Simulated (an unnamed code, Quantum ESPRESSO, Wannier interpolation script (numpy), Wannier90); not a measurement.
# MoW: intrinsic spin Hall effect, part 2 of 2

How well does MoW turn a charge current into a spin current?

Quantum ESPRESSO and Wannier90; PBE, plane waves, spinors with spin–orbit coupling; Wannier interpolation.

So far. Step 2 (The state with spin–orbit coupling): The run, held to time reversal, converged; its Fermi energy lies at 21.74 eV on this program's zero.

### 7. Check of the interpolation

Level of this step: PBE plane-wave DFT on spinors with spin-orbit coupling, PseudoDojo norm-conserving fully relativistic potentials; Wannier interpolation (Wannier90).

Before any sum the model is held against the path.

Contents of w.win:

```
(the same file with)
geninterp = true
```

Run with:

```console
$ OMP_NUM_THREADS=1 postw90.x w > geninterp.out
```

What it wrote:

```text
[excerpt: banners, tables of k-points and intermediate centres left out]
                                    SYSTEM
                                    ------
                              Lattice Vectors (Ang)
                    a_1     1.579283  -2.234299   0.000000
                    a_2     1.579283   2.234299   0.000000
                    a_3     0.000000   0.000000   4.486594
                   Unit Cell Volume:      31.66271  (Ang^3)
                        Reciprocal-Space Vectors (Ang^-1)
                    b_1     1.989253  -1.406075   0.000000
                    b_2     1.989253   1.406075  -0.000000
                    b_3    -0.000000   0.000000   1.400435
 *----------------------------------------------------------------------------*
 |   Site       Fractional Coordinate          Cartesian Coordinate (Ang)     |
 +----------------------------------------------------------------------------+
 | mo   1   0.00000   0.00000   0.00000   |    0.00000   0.00000   0.00000    |
 | w    1   0.50000   0.50000   0.50000   |    1.57928   0.00000   2.24330    |
 *----------------------------------------------------------------------------*
 *-------------------------------- POSTW90 -----------------------------------*
 |  Number of Wannier Functions               :                36             |
 |  Number of electrons per state             :                 1             |
 |  Scissor shift applied to conduction bands :             0.000             |
 |  Number of valence bands                   :       not defined             |
 |  Fermi energy (eV)                         :             0.000             |
 |  Output verbosity (1=low, 5=high)          :                 1             |
 |  Timing Level (1=low, 5=high)              :                 1             |
[... cut ...]
 *----------------------------------------------------------------------------*
 *------------------------Generic Band Interpolation--------------------------*
 |  Compute Properties at given k-points      :                 T             |
 |  Calculate band gradients                  :                 F             |
 |  Write data into a single file             :                 T             |
 *----------------------------------------------------------------------------*
 *---------------------------------- K-MESH ----------------------------------*
 +----------------------------------------------------------------------------+
 |                    Distance to Nearest-Neighbour Shells                    |
 |                    ------------------------------------                    |
 |          Shell             Distance (Ang^-1)          Multiplicity         |
 |          -----             -----------------          ------------         |
 +----------------------------------------------------------------------------+
 | The b-vectors are chosen automatically                                     |
 | The following shells are used:                       1,  2,  3             |
 +----------------------------------------------------------------------------+
 |                        Shell   # Nearest-Neighbours                        |
 |                        -----   --------------------                        |
 |                          1               2                                 |
 |                          2               4                                 |
 |                          3               2                                 |
 +----------------------------------------------------------------------------+
 | Completeness relation is fully satisfied [Eq. (B1), PRB 56, 12847 (1997)]  |
 +----------------------------------------------------------------------------+
 |                  b_k Vectors (Ang^-1) and Weights (Ang^2)                  |
 |                  ----------------------------------------                  |
 |            No.         b_k(x)      b_k(y)      b_k(z)        w_b           |
 |            ---        --------------------------------     --------        |
 +----------------------------------------------------------------------------+
 |                           b_k Directions (Ang^-1)                          |
 |                           -----------------------                          |
 |            No.           x           y           z                         |
 |            ---        --------------------------------                     |
 +----------------------------------------------------------------------------+
 Reading restart information from file w.chk :
 written on   at 00:48:45 ... done
 *---------------------------------------------------------------------------*
 |                      Generic Band Interpolation routines                  |
 *---------------------------------------------------------------------------*
 |                                All done.                                  |
 *---------------------------------------------------------------------------*
 *===========================================================================*
 *===========================================================================*
 All done: postw90 exiting
```

Hardware: 1 MPI rank of Arm Neoverse V1, shared host.

Wannier model against the run's bands. Electronic bands along the path, in eV, zero at the Fermi level; # counts the bands kept:

| point | #9 | #10 | #11 | #12 | #13 | #14 | #15 | #16 |
| --- | --- | --- | --- | --- | --- | --- | --- | --- |
| Γ | -1.31 | -1.31 | -1.02 | -1.02 | 1.10 | 1.10 | 1.69 | 1.69 |
| halfway | -1.67 | -1.67 | -0.72 | -0.72 | 0.39 | 0.40 | 1.36 | 1.36 |
| Y | 0.97 | 0.97 | 1.81 | 1.81 | 2.83 | 2.83 | 4.45 | 4.45 |
| halfway | 0.39 | 0.39 | 1.96 | 1.96 | 2.79 | 2.79 | 3.33 | 3.33 |
| C0 | -0.75 | -0.75 | 1.56 | 1.56 | 1.98 | 1.98 | 2.34 | 2.34 |
| halfway | -2.02 | -2.00 | -1.79 | -1.78 | 1.27 | 1.28 | 2.04 | 2.04 |
| Σ0 | -0.75 | -0.75 | 1.56 | 1.56 | 1.98 | 1.98 | 2.34 | 2.34 |
| halfway | -1.26 | -1.26 | -1.17 | -1.17 | -0.87 | -0.86 | 0.21 | 0.21 |
| Γ | -1.31 | -1.31 | -1.02 | -1.02 | 1.10 | 1.10 | 1.69 | 1.69 |
| halfway | -1.37 | -1.37 | -0.51 | -0.51 | -0.46 | -0.46 | 1.41 | 1.41 |
| Z | -1.82 | -1.82 | -1.57 | -1.57 | 1.05 | 1.05 | 1.16 | 1.16 |

The same for DFT:

| point | #9 | #10 | #11 | #12 | #13 | #14 | #15 | #16 |
| --- | --- | --- | --- | --- | --- | --- | --- | --- |
| Γ | -1.31 | -1.31 | -1.02 | -1.02 | 1.10 | 1.10 | 1.69 | 1.69 |
| Y | 1.13 | 1.13 | 1.89 | 1.89 | 2.72 | 2.72 | 4.22 | 4.22 |
| C0 | -0.77 | -0.77 | 1.58 | 1.58 | 2.00 | 2.00 | 2.32 | 2.32 |
| Σ0 | -0.77 | -0.77 | 1.58 | 1.58 | 2.00 | 2.00 | 2.32 | 2.32 |
| Γ | -1.31 | -1.31 | -1.02 | -1.02 | 1.10 | 1.10 | 1.69 | 1.69 |
| Z | -1.76 | -1.76 | -1.60 | -1.60 | 1.03 | 1.03 | 1.16 | 1.16 |

Numbers from this step:

```
miss along the path near the Fermi energy, r.m.s.  : 0.0353 eV
miss along the path near the Fermi energy, largest : 0.1583 eV
```

### 8. Interpolation on dense meshes

Now the model is summed over the zone. Several meshes show the convergence; the finer ones use the symmetry of the state to skip equivalent points.

A script takes Wannier90's subspace and gauge as they are, with no iterations of its own, and reads the exact spin matrices. Pairs of states closer than 0.02 eV are damped in the spin and orbital sums (the key broadening serves the optics alone). Meshes are rounded to multiples of the Wannier mesh, and the results are averaged over the point group, which imposes its zeros and equalities. The key l_leaves_out drops the listed p shells from the orbital operator. 

Contents of berry.in:

```
seed = w
model = wannier90
reduce_mesh = true
fermi_energy = 21.74364
temperature = 300
threads = 4
electrons = 12
meshes = 20 20 12  45 45 27  70 70 42
outer_window = 13.03 63.23
frozen_window = 13.03 24.74
l_leaves_out = 2 5  # p shells of the metals
broadening = 0.05
```

Run with:

```console
$ python berry.py berry.in
```

What it wrote:

```text
Wannier interpolation of Berry-phase quantities

 bands 74, functions 36, k-points 75 (5 5 3), neighbours 8
 states in the outer window: 68 to 72; frozen: 16 to 22
 subspace: Omega_I = 32.5784 A^2 [...]; least singular value of the projections 4.69e-02; [...]; share on the trial orbitals 0.9727
 total spread 38.6031 A^2
   n      centre (A)                     spread (A^2)
   1   -0.8087    0.0000    0.0000     1.1393
   2    0.0000    0.5569    0.5681     1.1633
   3    0.0000   -0.5561    0.5688     1.1633
   4   -0.0001    0.5569   -0.5680     1.1633
   5    0.8087    0.0000   -0.0001     1.1394
   6    0.8087    0.0000    0.0000     1.1393
[...]
sums are averaged over 16 operations of the point group (8 with time reversal)
 Fermi level of the model for 12 electrons at 300 K: 21.8320 eV (+88 meV from the typed one)
 model ready after 6 s

 anomalous Hall conductivity at the Fermi level (S/cm)
   mesh            T = 0: yz          zx          xy    |  T: yz          zx          xy       seconds   points summed
   20   20   12          0.0         0.0         0.0  |         0.0         0.0         0.0       3.9      4800
   45   45   27          0.0         0.0         0.0  |         0.0         0.0         0.0       7.3      9375
   70   70   42          0.0         0.0         0.0  |         0.0         0.0         0.0      26.1     34200
 mesh 20 20 12: spin Hall z:xy x:yz y:zx    -438.2    -602.8    -448.3; orbital    4644.7    4520.3    4650.4; Nernst   0.000   0.000   0.000
 mesh 45 45 27: spin Hall z:xy x:yz y:zx    -468.5    -563.4    -476.3; orbital    4649.4    4533.8    4509.6; Nernst   0.000   0.000   0.000
 mesh 70 70 42: spin Hall z:xy x:yz y:zx    -493.7    -567.7    -448.4; orbital    4641.0    4531.3    4534.0; Nernst   0.000   0.000   0.000
 largest part removed by the averaging on the shifted mesh 20 20 12 (noise of model and mesh): ahc 2, shc 27, ohc 182

 at the Fermi level, T = 300 K: states below 12.004, density of states 0.981 /eV a cell
[...]
plasma energies xx yy zz (eV):    7.627    7.698    7.369
[...]
spin Hall conductivity ((hbar/e) S/cm); rows current, columns field
   x         0.0        0.0        0.0
             0.0        0.0     -567.7
             0.0      482.5        0.0
   y         0.0        0.0      501.9
             0.0        0.0        0.0
          -448.4        0.0        0.0
   z         0.0     -493.7        0.0
           520.4        0.0        0.0
             0.0        0.0        0.0
 orbital (atom-centred) Hall conductivity ((hbar/e) S/cm); rows current, columns field
   x         0.0        0.0        0.0
             0.0        0.0     4531.3
             0.0    -4523.3        0.0
   y         0.0        0.0    -4492.3
             0.0        0.0        0.0
          4534.0        0.0        0.0
   z         0.0     4641.0        0.0
         -4555.0        0.0        0.0
             0.0        0.0        0.0
[...]
done after 44 s
```

The job ended after 44 s (4 threads; peak memory 0.46 GiB; 2.8 min of CPU time).

Counting electrons on the dense mesh moves the Fermi energy by +88 meV from the typed one; the mesh and smearing of the self-consistent run and the miss of the model all enter. All sums of the script use the moved value.

The model follows the run's bands within 1.5 eV of the Fermi energy to 35 meV r.m.s. and 158 meV at worst, inside the 50 and 400 meV that were set as limits.

On the meshes from coarse to fine the spin Hall component z:xy at 300 K reads -438, -468 and -494 (hbar/e) S/cm. The last step changes it by about 5 %, in the same direction as the step before and not much less, so it is still drifting.

T = 300 K, mesh [70, 70, 42]. Spin Hall conductivity against shift of the Fermi energy, zero at the neutral filling; values in (hbar/e) S/cm:

```csv
shift of the Fermi energy (eV),z:xy,x:yz,y:zx
-1.50,-327,-451,-356
-1.35,-432,-509,-500
-1.20,-605,-601,-616
-1.05,-725,-680,-710
-0.95,-739,-699,-716
-0.80,-698,-682,-682
-0.65,-717,-700,-720
-0.50,-702,-682,-618
-0.35,-596,-646,-542
-0.20,-513,-611,-506
-0.05,-476,-578,-463
0.00,-494,-568,-448
0.05,-523,-558,-436
0.20,-606,-573,-334
0.35,-560,-532,-352
0.50,-427,-464,-366
0.65,-354,-406,-359
0.80,-336,-368,-363
0.95,-328,-363,-371
1.05,-335,-354,-371
1.20,-313,-325,-342
1.35,-240,-206,-217
1.50,5.3,14.5,-198
```

Lorentzian half width 0.05 eV; sound only where both levels lie in the frozen window. Interband conductivity against photon energy:

| photon energy (eV) | Re xx (S/cm) | Re yy (S/cm) | Re zz (S/cm) |
| --- | --- | --- | --- |
| 0.0000 | 593 | 536 | 674 |
| 0.2500 | 2314 | 1858 | 2563 |
| 0.5000 | 1849 | 2061 | 2122 |
| 0.7500 | 2705 | 2962 | 2971 |
| 1.0000 | 3265 | 3428 | 3483 |
| 1.2500 | 3699 | 3732 | 3812 |
| 1.5000 | 4885 | 5064 | 5067 |
| 1.7500 | 6902 | 7023 | 6982 |
| 2.0000 | 8391 | 8471 | 8185 |
| 2.2500 | 8727 | 8845 | 8704 |
| 2.5000 | 9118 | 9700 | 9376 |
| 2.7500 | 10242 | 10104 | 10583 |
| 3.0000 | 9749 | 9614 | 10253 |
| 3.2500 | 9586 | 9571 | 9812 |
| 3.5000 | 9978 | 9435 | 10275 |
| 3.7500 | 10614 | 9773 | 10729 |
| 4.0000 | 12144 | 11038 | 11991 |
| 4.2500 | 14044 | 13345 | 13829 |
| 4.5000 | 13263 | 14512 | 15781 |
| 4.7500 | 13953 | 16253 | 16721 |
| 5.0000 | 14496 | 16266 | 14969 |
| 5.2500 | 14084 | 13584 | 11808 |
| 5.5000 | 11397 | 10661 | 9677 |
| 5.7500 | 8699 | 8589 | 8060 |
| 6.0000 | 7369 | 7250 | 6870 |

### 9. Spin Hall conductivity by postw90

postw90 gives one component by its own formula, as a check of size and sign.

Contents of w.win:

```
(the same file with)
berry = true
berry_task = shc
shc_method = qiao
berry_kmesh = 20 20 12
shc_alpha = 3
shc_beta = 1
shc_gamma = 2
kubo_adpt_smr = false
kubo_smr_fixed_en_width = 0.02
fermi_energy_min = 20.7436
fermi_energy_max = 22.7436
fermi_energy_step = 0.1
```

Run with:

```console
$ OMP_NUM_THREADS=1 mpirun -n 4 postw90.x w > shc.out
```

What it wrote:

```text
[excerpt: banners, tables of k-points and intermediate centres left out]
                                    SYSTEM
                                    ------
                              Lattice Vectors (Ang)
                    a_1     1.579283  -2.234299   0.000000
                    a_2     1.579283   2.234299   0.000000
                    a_3     0.000000   0.000000   4.486594
                   Unit Cell Volume:      31.66271  (Ang^3)
                        Reciprocal-Space Vectors (Ang^-1)
                    b_1     1.989253  -1.406075   0.000000
                    b_2     1.989253   1.406075  -0.000000
                    b_3    -0.000000   0.000000   1.400435
 *----------------------------------------------------------------------------*
 |   Site       Fractional Coordinate          Cartesian Coordinate (Ang)     |
 +----------------------------------------------------------------------------+
 | mo   1   0.00000   0.00000   0.00000   |    0.00000   0.00000   0.00000    |
 | w    1   0.50000   0.50000   0.50000   |    1.57928   0.00000   2.24330    |
 *----------------------------------------------------------------------------*
 *-------------------------------- POSTW90 -----------------------------------*
 |  Number of Wannier Functions               :                36             |
 |  Number of electrons per state             :                 1             |
 |  Scissor shift applied to conduction bands :             0.000             |
 |  Number of valence bands                   :       not defined             |
 |  Fermi energy     :      21 steps from   20.744 to   22.744 eV             |
 |  Output verbosity (1=low, 5=high)          :                 1             |
 |  Timing Level (1=low, 5=high)              :                 1             |
[... cut ...]
 +----------------------------------------------------------------------------+
 | Completeness relation is fully satisfied [Eq. (B1), PRB 56, 12847 (1997)]  |
 +----------------------------------------------------------------------------+
 |                  b_k Vectors (Ang^-1) and Weights (Ang^2)                  |
 |                  ----------------------------------------                  |
 |            No.         b_k(x)      b_k(y)      b_k(z)        w_b           |
 |            ---        --------------------------------     --------        |
 +----------------------------------------------------------------------------+
 |                           b_k Directions (Ang^-1)                          |
 |                           -----------------------                          |
 |            No.           x           y           z                         |
 |            ---        --------------------------------                     |
 +----------------------------------------------------------------------------+
 Reading restart information from file w.chk :
 written on   at 00:48:45 ... done
 Reading overlaps from w.mmn in get_AA_R
 Reading spin matrices from w.spn in get_SS_R : Created
 Reading spin matrices from w.spn in get_SHC_R : Created
 Reading overlaps from w.mmn in get_SHC_R
 Properties calculated in module  b e r r y
   * Spin Hall Conductivity
     Qiao's SHC (Phys.Rev.B 98.214402)
     Fermi energy scan
 Calculation started
 Interpolation grid: 20 20 12
 Using fixed smearing
       fixed smearing width    0.020 eV
 Output data files related to Spin Hall conductivity:
   * w-shc-fermiscan.dat
 All done: postw90 exiting
```

T = 0 K, mesh [20, 20, 12]. Table of spin Hall conductivity, y:zx by shift of the Fermi energy, zero at the Fermi energy typed for the model:

| shift of the Fermi energy (eV) | spin Hall conductivity, y:zx ((hbar/e) S/cm) |
| --- | --- |
| -1.000 | -618 |
| -0.900 | -639 |
| -0.800 | -609 |
| -0.700 | -662 |
| -0.600 | -601 |
| -0.500 | -1134 |
| -0.400 | -616 |
| -0.300 | -388 |
| -0.200 | -521 |
| -0.100 | -433 |
| 0.000 | -391 |
| 0.100 | -447 |
| 0.200 | 69.9 |
| 0.300 | -106 |
| 0.400 | -453 |
| 0.500 | -513 |
| 0.600 | -332 |
| 0.700 | -489 |
| 0.800 | -426 |
| 0.900 | -322 |
| 1.000 | -407 |

The scan is centred on the Fermi energy typed for the model. At zero temperature and on this coarse mesh it is a rough check: at zero shift it gives -391, and the dense sum at 300 K gave -448 for this component, at a Fermi energy moved by +88 meV.

### 10. A check by hand

The volume an atom is 15.83 Å³, and its cube root, d = 2.51 Å, serves as a length scale. One conductance quantum over that length gives (e²/h)/d = 3.874×10⁻⁵ S / 2.51×10⁻⁸ cm = 1543 S/cm. The computed -494 (ħ/e) × S/cm is -0.32 of that. For a sample with a resistivity of 50 μΩ cm (σ = 2×10⁴ S/cm, a value assumed for the example) the spin Hall angle, θ = (2e/ħ) σ_s/σ, would be 2 × -494/20000 = -4.9 %; authors who leave out the factor 2 quote half of that.

### 11. Outcome

```json
{
  "spin Hall conductivity z:xy (spin:current,field) at 300 K": "-494 (hbar/e) S/cm",
  "orbital Hall conductivity z:xy at 300 K, atom-centred L of d and f shells and p of p-block atoms": "4641 (hbar/e) S/cm",
  "Wannier functions": "36, miss along the path 35 meV r.m.s. near the Fermi energy"
}
```

The spin Hall conductivity z:xy is -494 (hbar/e) S/cm, a sizeable value. Within ±1.0 eV this spin Hall component is largest in size, about -739, with the Fermi energy shifted by -0.95 eV; away from zero shift the mesh wasn't checked. Along the transition series the intrinsic spin Hall conductivity tends to be negative up to about seven s and d electrons an atom and positive beyond, following the sign of L·S. This crystal has 6, and its sign follows the trend. Only the intrinsic part is computed; wherever there are carriers, scattering adds side-jump and skew parts of either sign. The cell comes from a database of computed structures and need not be a phase that has been made.

[Logs and program files are shortened in this print: banners, set-up blocks, solver, clock and traceback lines can be left out without a mark of their own.]

[Logs are printed without paths, hosts, clocks, repeated set-up lines and the standing remarks that a program may print on its own settings, such as how far it seeks lower states.]

[Hosts, paths, dates, database ids (printed as entryN), source tags and the programs' standing remarks are cut or masked in the printed files.]

[Where a cell is said to come from a database of computed structures, the database is the Materials Project.]

[Lattice constants of own cells that a recipe calls measured were typed without a cited source.]

[This study's Quantum ESPRESSO runs used version 7.5.]
